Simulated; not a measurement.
## WS2 (Tungstenite): G0W0 on DFT+U starts

Wanted: the sensitivity of G0W0 for WS2 (Tungstenite) to the U on W d.

Main program and level: unnamed code; G0W0 on a series of starts, plane waves, PAW.

The database entry behind the starting cell differs from later determinations by our own check (an axis about 1.4 % long against later determinations), so it need not match the best structure at ambient conditions.

## (1) The starting structure

Symmetry: P6_3/mmc, No. 194, hexagonal system. Conventional cell: a = 3.180 Å, b = 3.180 Å, c = 12.500 Å, α = 90.00°, β = 90.00°, γ = 120.00°. Nearest to W lie 6 S at 2.41 Å. S has 3 W at 2.41 Å nearest. Farther neighbours and most contacts between anions are not listed.

The cell and positions come from the Crystallography Open Database and are kept as given unless a step says otherwise. Spin-orbit coupling is left out unless a step names it. The default PAW set here is soft_2. Its files were made with PBE.

## (2) Start PBE

Now the one-shot GW correction: screening in the RPA, then the self-energy of the levels asked for.

This step: G0W0 on PBE, plane waves, PAW.

Contents of input.yaml:

```yaml
crystal:
  lattice:
    - [3.18, 0.0, 0.0]
    - [-1.59, 2.753960784, 0.0]
    - [0.0, 0.0, 12.5]
  atoms:
    - { symbol: W, position: [0.3333333333, 0.6666666667, 0.25] }
    - { symbol: W, position: [0.6666666667, 0.3333333333, 0.75] }
    - { symbol: S, position: [0.3333333333, 0.6666666667, 0.625] }
    - { symbol: S, position: [0.6666666667, 0.3333333333, 0.125] }
    - { symbol: S, position: [0.3333333333, 0.6666666667, 0.875] }
    - { symbol: S, position: [0.6666666667, 0.3333333333, 0.375] }
kpoints:
  mp_grid: { grid: [6, 6, 2] }
hamiltonian:
  xc: pbe
scf:
  occupations: { method: fixed }
gw:
  n_empty_bands: 456
  ecut_chi: 150.0
  qp_bands: [v2, c2]
  qp_kpoints: band_edges
  screening: { model: contour_deformation }
```

Started as:

```bash
$ dft run input.yaml --threads 3 --pin off --max-ram 64512MiB --backend cuda --events-out ev --progress --plain --runs-dir out --devices 1 --max-vram 24GiB  # rebuilt from the run's record
```

Numbers of over 12 decimals in the logs are rounded to 6 here.

Output:

```text
GPUs: using 1 of 1 available (devices: 1).
Engine: dft, x86_64-unknown-linux-gnu
Pseudopotentials: kind: paw
Pseudopotential: W, paw, valence charge 14, recommended cutoff 420 eV (normal), W.paw
Pseudopotential: S, paw, valence charge 6, recommended cutoff 420 eV (normal), S.paw
Functional definition: PBE
  parameter kappa = 0.804
  parameter beta = 0.066725
  exchange = pbe_x(kappa = kappa, mu = beta*pi^2/3)
  correlation = pbe_c(beta = beta)
device memory: the entry about to start is reckoned to put 1.1 GiB on a device that reports 68.6 GiB free (of which the cap on the GPU budget leaves the run 24.0 GiB)
GPU FFT provider: cuFFT
GPU libraries: cuBLAS 13.8.2, cuFFT 12.4.0, cuSOLVER 12.3.4
Crystal: 6 atoms, lattice volume = 109.470 Å³
Basis set: ecut = 420 eV, 2129 PW (Γ)
Bands: 32, of which v1, the nominal top of the filled ones, is band 26 counted from 1 (25 counted from 0)
Symmetry: 24 space group operations
Space group: P63/mmc (ITA 194), of the structure as read, at distance tolerance 4.8e-5 Å
k-points: 14 of 72
Non-local potential: W, projectors of the file, l = 0: 3, l = 1: 2, l = 2: 2, l = 3: 1
Non-local potential: S, projectors of the file, l = 0: 2, l = 1: 2, l = 2: 2
PAW form: soft (Blöchl's): semilocal exchange-correlation on the pseudo side does not see the compensation charge
PAW one-centre angular grid: W, 590 points (default); XC on 64 Gauss nodes
PAW one-centre angular grid: S, 110 points (default); XC on 64 Gauss nodes
Initial density: superposition of atomic densities (neutral atoms: chi_scale 0, normalization atom), corrected by the library's trained network
Initial wavefunctions: pseudopotential atomic-orbital guess
GPU buffer pool allocated for 51840 grid points (all kernels)
GPU transforms: local potential and band sums: pruned to the plane-wave sphere, on 24×24×90
Functional: x = pbe(κ = 0.804, μ = 0.219515), c = pbe(β = 0.066725)
SCF iter   1: F=—  HF=-24382.787099 eV  |F-HF|=—  |Δ(HF+E_count)|=         —  Δρ=5.12e-3  dr2=1.66e-2  ethr=1.77e-3  ⟨swp⟩=5.0  Hψ=1822  notcnv=0  defer=33
preconditioner: auto → Resta (q_TF=auto, 2.410 Å⁻¹)  ε∞=7.5  [insulator: Δε(μ)=1.041 eV  Ē_g=8.375 eV  n_scr=26 (ndim 8)  ℏωp=21.3 eV  f_vac=0.025  ε∞_Penn≈7.5]
SCF iter   2: F=—  HF=-24382.791492 eV  |F-HF|=—  |Δ(HF+E_count)|=   4.39e-3  Δρ=2.73e-3  dr2=2.14e-3  ethr=3.19e-5  ⟨swp⟩=2.1  Hψ=754  notcnv=0  defer=54
SCF iter   3: F=—  HF=-24382.795206 eV  |F-HF|=—  |Δ(HF+E_count)|=   3.71e-3  Δρ=1.19e-3  dr2=4.51e-4  ethr=4.11e-6  ⟨swp⟩=2.1  Hψ=674  notcnv=0  defer=54
SCF iter   4: F=—  HF=-24382.796136 eV  |F-HF|=—  |Δ(HF+E_count)|=   9.30e-4  Δρ=6.56e-5  dr2=5.11e-6  ethr=8.68e-7  ⟨swp⟩=2.0  Hψ=711  notcnv=0  defer=54
SCF iter   5: F=—  HF=-24382.796141 eV  |F-HF|=—  |Δ(HF+E_count)|=   4.87e-6  Δρ=1.33e-5  dr2=1.99e-7  ethr=9.83e-9  ⟨swp⟩=2.0  Hψ=748  notcnv=0  defer=8
SCF iter   6: F=-24382.796141 eV  HF=-24382.796141 eV  |F-HF|=1.17e-8  |Δ(HF+E_count)|=   6.12e-8  Δρ=4.36e-6  dr2=2.76e-8  ethr=1.92e-10  ⟨swp⟩=5.3  Hψ=1391  notcnv=0
SCF 1 converged in 6 iterations: F = -24382.796141 eV  dr2 = 2.76e-8
[...]
device memory: the entry about to start is reckoned to put 1.2 GiB (of the 1.3 GiB reckoned in all, the device holds 0.1 GiB already) on a device that reports 66.4 GiB free (of which the cap on the GPU budget leaves the run 23.9 GiB)
NSCF: frozen V_eff on 14 k-points, pencils in batches of 32, up to order 128
[...]
device memory: the entry about to start is reckoned to put 4.9 GiB on a device that reports 66.5 GiB free (of which the cap on the GPU budget leaves the run 24.0 GiB)
NSCF: frozen V_eff on 14 k-points
G₀W₀ screening: q 1/14
[... further progress lines ...]
SCF converged after 6 iterations
Free energy (F): -24382.796141 eV
Harris-Foulkes:  -24382.796141 eV  (|F-HF|=1.17e-8)
Internal energy: -24382.796141 eV  (E = F + TS)
E sigma→0 (E₀):  -24382.796141 eV
Fermi energy:    11.265030 eV
--- Per-component energies (eV) ---
  E_band       = -395.988630
  E_kinetic    = 1332.635153
  E_local      = -3640.499129  (includes V_loc(G=0)·N_el)
  E_nonlocal   = 114.712486
  E_hartree    = 1448.762133
  E_xc         = -924.384668
  E_vxc        = -830.176343  (∫ρ·V_xc dr)
  E_paw        = -19526.258880  (= ΣΔE_a)
  E_vpaw       = -270.187352  (= ΣTr[D̂ρ^β])
  E_aug_tail   = -0.000119  (compensation charges beyond the density's cutoff)
  E_ewald      = -3187.763116
  E_smearing   = -0.000000  (= −TS)
  E_closure    = 0.000000  (closes the sum)
  Σ components = -24382.796141   (vs F -24382.796141, Δ=0.00e0)
--- Band table (eV; the first three rows and the last of 14) ---
  k-point 0: bands = [... 22 lower, 8.9990, 9.6943, 10.1732, 11.2650, 13.5108, 13.5108, 13.5186, 13.5186, ... 2 higher]
  k-point 1: bands = [... 22 lower, 8.9778, 8.9778, 10.9613, 10.9613, 13.5077, 13.5077, 13.5077, 13.5077, ... 2 higher]
  k-point 2: bands = [... 22 lower, 8.9492, 9.7774, 10.0915, 10.4572, 12.8394, 13.2618, 13.3693, 13.4536, ... 2 higher]
  k-point 13: bands = [... 22 lower, 8.2312, 8.2312, 10.6075, 10.6075, 12.4366, 12.4366, 13.9183, 13.9183, ... 2 higher]
--- G₀W₀: contour deformation, 7 samples at zero and on the imaginary axis and 1 off it, 72 q-points, 456 empty bands' worth ---
  eigenvalues of the whole cell's RPA ε∞ on this k-mesh (on a slab, of 1 + 4πα/V) = 5.4080, 13.9876, 13.9876; static W/v taken at q = 0 is 0.072856
  bands read: the sum over 482 bands ends inside a degenerate multiplet in 1 slot, whose members it reads at an even weight; the widest, k=12: bands 482 to 483 (counted from 1) at 1/2 each
  gw.qp_kpoints: band_edges: 10 of 14 stored k-points solved, in 1 pass; an edge of the gap read off the rows below is read off those points alone
    valence top: of the k-points left out ik 6 came nearest to being solved in a further pass, in band 26 (counted from 1, as in the quasiparticle table): it holds the edge there only if its correction is more favourable than any solved in that band by at least 1.505 eV; those differ by 0.062 eV
    conduction bottom: of the k-points left out ik 4 came nearest to being solved in a further pass, in band 27 (counted from 1, as in the quasiparticle table): it holds the edge there only if its correction is more favourable than any solved in that band by at least 0.638 eV; those differ by 0.154 eV
    ik  band        ε_KS         Σx   Σc(E_QP)       V_xc       Z   E_QP_lin       E_QP  E_QP is
     0    25     10.1732   -18.1777     0.8930   -16.9538  0.7485     9.8404     9.8423  root
     0    26     11.2650   -19.4389     0.4102   -18.7641  0.7525    10.9998    11.0005  root
     0    27     13.5108   -13.7160    -4.3580   -18.3592  0.7548    13.7974    13.7960  root
     0    28     13.5108   -13.7160    -4.3580   -18.3592  0.7548    13.7974    13.7960  root
     1    25     10.9613   -19.1266     0.6560   -18.1682  0.7529    10.6579    10.6589  root
     1    26     10.9613   -19.1266     0.6560   -18.1682  0.7529    10.6579    10.6589  root
     1    27     13.5077   -13.6700    -4.3464   -18.2965  0.7546    13.7891    13.7877  root
     1    28     13.5077   -13.6700    -4.3464   -18.2965  0.7546    13.7891    13.7877  root
     2    25     10.0915   -18.8161     0.9987   -17.5025  0.7472     9.7749     9.7766  root
     2    26     10.4572   -19.1470     0.8170   -18.0356  0.7505    10.1615    10.1627  root
     2    27     12.8394   -13.1925    -4.0291   -17.3746  0.7565    12.9927    12.9924  root
     2    28     13.2618   -14.0692    -4.1047   -18.3794  0.7465    13.4680    13.4672  root
     3    25     10.3907   -19.1675     0.9240   -17.9335  0.7501    10.0793    10.0807  root
     3    26     10.3907   -19.1675     0.9240   -17.9335  0.7501    10.0793    10.0807  root
[...]
12    28     12.4363   -15.7041    -3.9138   -19.8261  0.7537    12.6452    12.6446  root
    13    25     10.6075   -18.8759     0.4586   -18.1348  0.7559    10.3241    10.3250  root
    13    26     10.6075   -18.8759     0.4586   -18.1348  0.7559    10.3241    10.3250  root
    13    27     12.4366   -15.7105    -3.9137   -19.8326  0.7537    12.6456    12.6450  root
    13    28     12.4366   -15.7105    -3.9137   -19.8326  0.7537    12.6456    12.6450  root
```

Elapsed: 19 s, on 1 × NVIDIA H100 80GB HBM3 (shared by 3 runs) with 3 threads of AMD EPYC 7R13 (Zen 3), shared host; peak memory 1.8 GiB; 32 s of CPU time.

Numbers from this step:

* bands summed: 482
* RPA ε∞ on this mesh (eigenvalues): 5.408, 13.99, 13.99
* plane waves in the screening matrix: 463
* q-points in the mesh: 72
* G0W0 gap on the mesh: 1.443 eV
* k of the valence top: 0, 0, 0
* k of the conduction bottom: 0.1667, 0.1667, 0
* starting gap on the mesh: 1.047 eV
* Z at the valence top: 0.7525
* Z at the conduction bottom: 0.7638
* least direct G0W0 gap on the computed points: 2.217 eV

The gap on the mesh goes from 1.05 eV to 1.44 eV, a correction of +0.40 eV. Between the two edge states, bare exchange in place of the xc potential would open the gap by 4.64 eV, and correlation takes back 4.24 eV.

## (3) Start PBE+U(W-d,1)

A Hubbard term shifts the chosen shell in the start, and with it the screening and the orbitals.

This step: G0W0 on PBE+U, plane waves, PAW.

Edit input.yaml of step 2 so:

```diff
@@ -16,2 +16,3 @@
   xc: pbe
+  hubbard: { sites: [{ species: W, l: d, u_eff: 1.0 }] }
 scf:
```

Output:

```text
W: projections on atomic orbitals take those of the free atom [Kr 4d10 4f14] 5s2 5p6 5d4 6s2, of charge +0.00 (hamiltonian.pseudopotentials.projection_atoms); the dataset's partial waves leave at most 6.5e-5 of an orbital's norm unspanned inside its sphere
S: projections on atomic orbitals take those of the free atom [Ne] 3s2 3p4, of charge +0.00 (hamiltonian.pseudopotentials.projection_atoms); the dataset's partial waves leave at most 1.6e-7 of an orbital's norm unspanned inside its sphere
GPUs: using 1 of 1 available (devices: 1).
[...]
GPU FFT provider: cuFFT
GPU libraries: cuBLAS 13.8.2, cuFFT 12.4.0, cuSOLVER 12.3.4
Crystal: 6 atoms, lattice volume = 109.470 Å³
Basis set: ecut = 420 eV, 2129 PW (Γ)
Bands: 32, of which v1, the nominal top of the filled ones, is band 26 counted from 1 (25 counted from 0)
[... 1 set-up line left out ...]
[...]
k-points: 14 of 72
[...]
Occupation matrices written to <dir>
[...]
0    25     10.1340   -18.2206     0.9179   -16.9989  0.7479     9.8286     9.8302  root
     0    26     11.2289   -19.4780     0.4364   -18.8020  0.7522    10.9888    10.9894  root
     0    27     13.5340   -13.7108    -4.3685   -18.3458  0.7545    13.8018    13.8005  root
     0    28     13.5340   -13.7108    -4.3685   -18.3458  0.7545    13.8018    13.8005  root
     1    25     10.9285   -19.1667     0.6827   -18.2039  0.7526    10.6475    10.6484  root
     1    26     10.9285   -19.1667     0.6827   -18.2039  0.7526    10.6475    10.6484  root
     1    27     13.5295   -13.6700    -4.3530   -18.2846  0.7540    13.7923    13.7911  root
     1    28     13.5295   -13.6700    -4.3530   -18.2846  0.7540    13.7923    13.7911  root
[...]
13    25     10.5942   -18.8699     0.4482   -18.1461  0.7557    10.3178    10.3187  root
    13    26     10.5942   -18.8699     0.4482   -18.1461  0.7557    10.3178    10.3187  root
    13    27     12.3848   -15.7569    -3.8906   -19.8903  0.7536    12.6285    12.6277  root
    13    28     12.3848   -15.7569    -3.8906   -19.8903  0.7536    12.6285    12.6277  root
[key lines of the parts left out:]
SCF converged after 8 iterations
Free energy (F): -24380.313375 eV
Fermi energy:    11.228901 eV
```

Elapsed: 22 s, on 1 × NVIDIA H100 80GB HBM3 (shared by 3 runs) with 3 threads; peak memory 1.9 GiB.

This step gave:

```yaml
bands_summed: 482
rpa_eps_infinity_on_this_mesh_eigenvalues: 5.412, 14.08, 14.08
plane_waves_in_the_screening_matrix: 463
q_points_in_the_mesh: 72
g0w0_gap_on_the_mesh: 1.449 eV
k_of_the_valence_top: 0, 0, 0
k_of_the_conduction_bottom: 0.1667, 0.1667, 0
starting_gap_on_the_mesh: 1.071 eV
z_at_the_valence_top: 0.7522
z_at_the_conduction_bottom: 0.7636
least_direct_g0w0_gap_on_the_computed_points: 2.206 eV
```

Against the run with 6×6×2 mesh, 456 empty bands, screening to 150 eV on PBE, the gap moves by +0.005 eV, while the start moved by +0.02 eV.

## (4) Start PBE+U(W-d,2)

Edit input.yaml of step 3 so:

```diff
@@ -16,3 +16,3 @@
   xc: pbe
-  hubbard: { sites: [{ species: W, l: d, u_eff: 1.0 }] }
+  hubbard: { sites: [{ species: W, l: d, u_eff: 2.0 }] }
 scf:
```

Output:

```text
[...]
GPUs: using 1 of 1 available (devices: 1).
[...]
GPU FFT provider: cuFFT
GPU libraries: cuBLAS 13.8.2, cuFFT 12.4.0, cuSOLVER 12.3.4
Crystal: 6 atoms, lattice volume = 109.470 Å³
Basis set: ecut = 420 eV, 2129 PW (Γ)
Bands: 32, of which v1, the nominal top of the filled ones, is band 26 counted from 1 (25 counted from 0)
[... 1 set-up line left out ...]
[...]
k-points: 14 of 72
[...]
1    28     13.5535   -13.6732    -4.3585   -18.2725  0.7532    13.7953    13.7943  root
[...]
13    25     10.5805   -18.8606     0.4351   -18.1569  0.7554    10.3110    10.3119  root
    13    26     10.5805   -18.8606     0.4351   -18.1569  0.7554    10.3110    10.3119  root
    13    27     12.3240   -15.8119    -3.8625   -19.9577  0.7536    12.6085    12.6073  root
    13    28     12.3240   -15.8119    -3.8625   -19.9577  0.7536    12.6085    12.6073  root
[key lines of the parts left out:]
SCF converged after 9 iterations
Free energy (F): -24377.832873 eV
Fermi energy:    11.186772 eV
```

Run time: 24 s. Hardware: 1 × NVIDIA H100 80GB HBM3 (shared by 3 runs) with 3 threads; peak memory 1.9 GiB; 39 s of CPU time.

Numbers from this step:

```
bands summed                                 : 482
RPA ε∞ on this mesh (eigenvalues)            : 5.417, 14.22, 14.22
plane waves in the screening matrix          : 463
G0W0 gap on the mesh                         : 1.455 eV
k of the valence top                         : 0, 0, 0
k of the conduction bottom                   : 0.1667, 0.1667, 0
starting gap on the mesh                     : 1.099 eV
least direct G0W0 gap on the computed points : 2.192 eV
```

Against the run with 6×6×2 mesh, 456 empty bands, screening to 150 eV on PBE+U(W-d,1), the gap moves by +0.006 eV, while the start moved by +0.03 eV.

## (5) The series

All with 6×6×2 mesh, 456 empty bands, screening to 150 eV. Times are wall times on 1 × NVIDIA H100 80GB HBM3 (shared by 3 runs) with 3 threads of AMD EPYC 7R13 (Zen 3), shared host, good to a factor of about two.

```
U on W d (eV)  starting gap (eV)  G0W0 gap (eV)  shift (eV)  mean RPA ε∞  time
            0               1.05           1.44       +0.40        11.13  19 s
            1               1.07           1.45       +0.38        11.19  22 s
            2               1.10           1.45       +0.36        11.29  24 s
```

## (6) Summary of results

- PBE: start 1.05 eV, G0W0 1.44 eV
- PBE+U(W-d,1): start 1.07 eV, G0W0 1.45 eV
- PBE+U(W-d,2): start 1.10 eV, G0W0 1.45 eV
- known limits: not at the basis limit; no spin-orbit coupling

From 0 to 2 eV the starting gap changes by +0.05 eV and the G0W0 gap by +0.01 eV, while the mean ε∞ goes from 11.13 to 11.29. The correction stays positive over the whole series, so no start here reproduces itself. Bands and cutoff are finite, so the gap is not at the basis limit. The miss can reach some tenths of an eV and take either sign; the mesh is an error of its own. The many-body steps are scalar-relativistic: spin-orbit coupling is not in them.

[Paths, hosts, dates, memory and timing lines, banners, echoed tables and standing remarks are left out of the program output.]

[Logs are printed without paths, hosts, clocks, repeated set-up lines and the standing remarks that a program may print on its own settings, such as how far it seeks lower states.]

[Runs of the session that timed out or met a known fault of the program may be left out.]

[Cells called generated may have been cut or substituted from an entry of the Crystallography Open Database or the Materials Project.]

[Hosts, paths, dates, database ids (printed as entryN), source tags and the programs' standing remarks are cut or masked in the printed files.]
